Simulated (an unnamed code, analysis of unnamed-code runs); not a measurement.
Records of electronic-structure calculations.

### Migration in RbTe (Pbam): V_Rb hop (3.5 Å), charge −1

The cell holds 47 atoms: 23 Rb and 24 Te. Its edges and angles: a = 12.317 Å, b = 12.317 Å, c = 14.553 Å, α = 90.0°, β = 90.0°, γ = 55.3°. It derives from RbTe (space group Pbam). Nearest the centre at fractional (0.751, 0.250, 0.500): Rb18 at 1.20 Å, Te43 at 3.44 Å, Te27 at 3.44 Å, Te41 at 3.45 Å, Te25 at 3.46 Å, Rb20 at 4.17 Å, Rb22 at 4.46 Å, Te42 at 4.63 Å. The cell carries charge −1.

| Property | Result |
| --- | --- |
| method | plane-wave PAW DFT, PBEsol; relaxation of all atoms of a defect supercell at fixed charge in a uniform background (and 1 further level or step) |
| program | unnamed code |
| settings of one run | cutoff 420 eV, 1×1×1 k-mesh, hop length ideal 3.52277 Å |
| cost | 3 runs, 6.9 min in all on 4 threads of Intel Xeon Platinum 8559C (Emerald Rapids), shared host (the runs of this entry) |
| notes | The cell carries charge −1 in a uniform background. One k-point samples the zone, so gaps and level spacings can miss the band edges. Keep in mind: sampling at the zone centre alone can move energies of charged and open-shell states by tenths of an eV or more in cells of this size; spin–orbit coupling, which can matter with heavy atoms, is left out. |
| barrier forward | 0.11 eV |
| barrier backward | 0.11 eV |
| end less start | 0.00 eV |
| hop length | 2.40 Å |
| band iterations, as the log counts them | 9 |

The top of the band lies 0.11 eV above the start and 0.11 eV above the end, which are alike in energy and neighbours. With an assumed prefactor of 1e13 per second it gives one hop a second along this one path at about 40 K; whether such hops link up through the crystal wasn't checked.

[Hosts, paths, dates, database ids (printed as entryN), source tags and the programs' standing remarks are cut or masked in the printed files.]
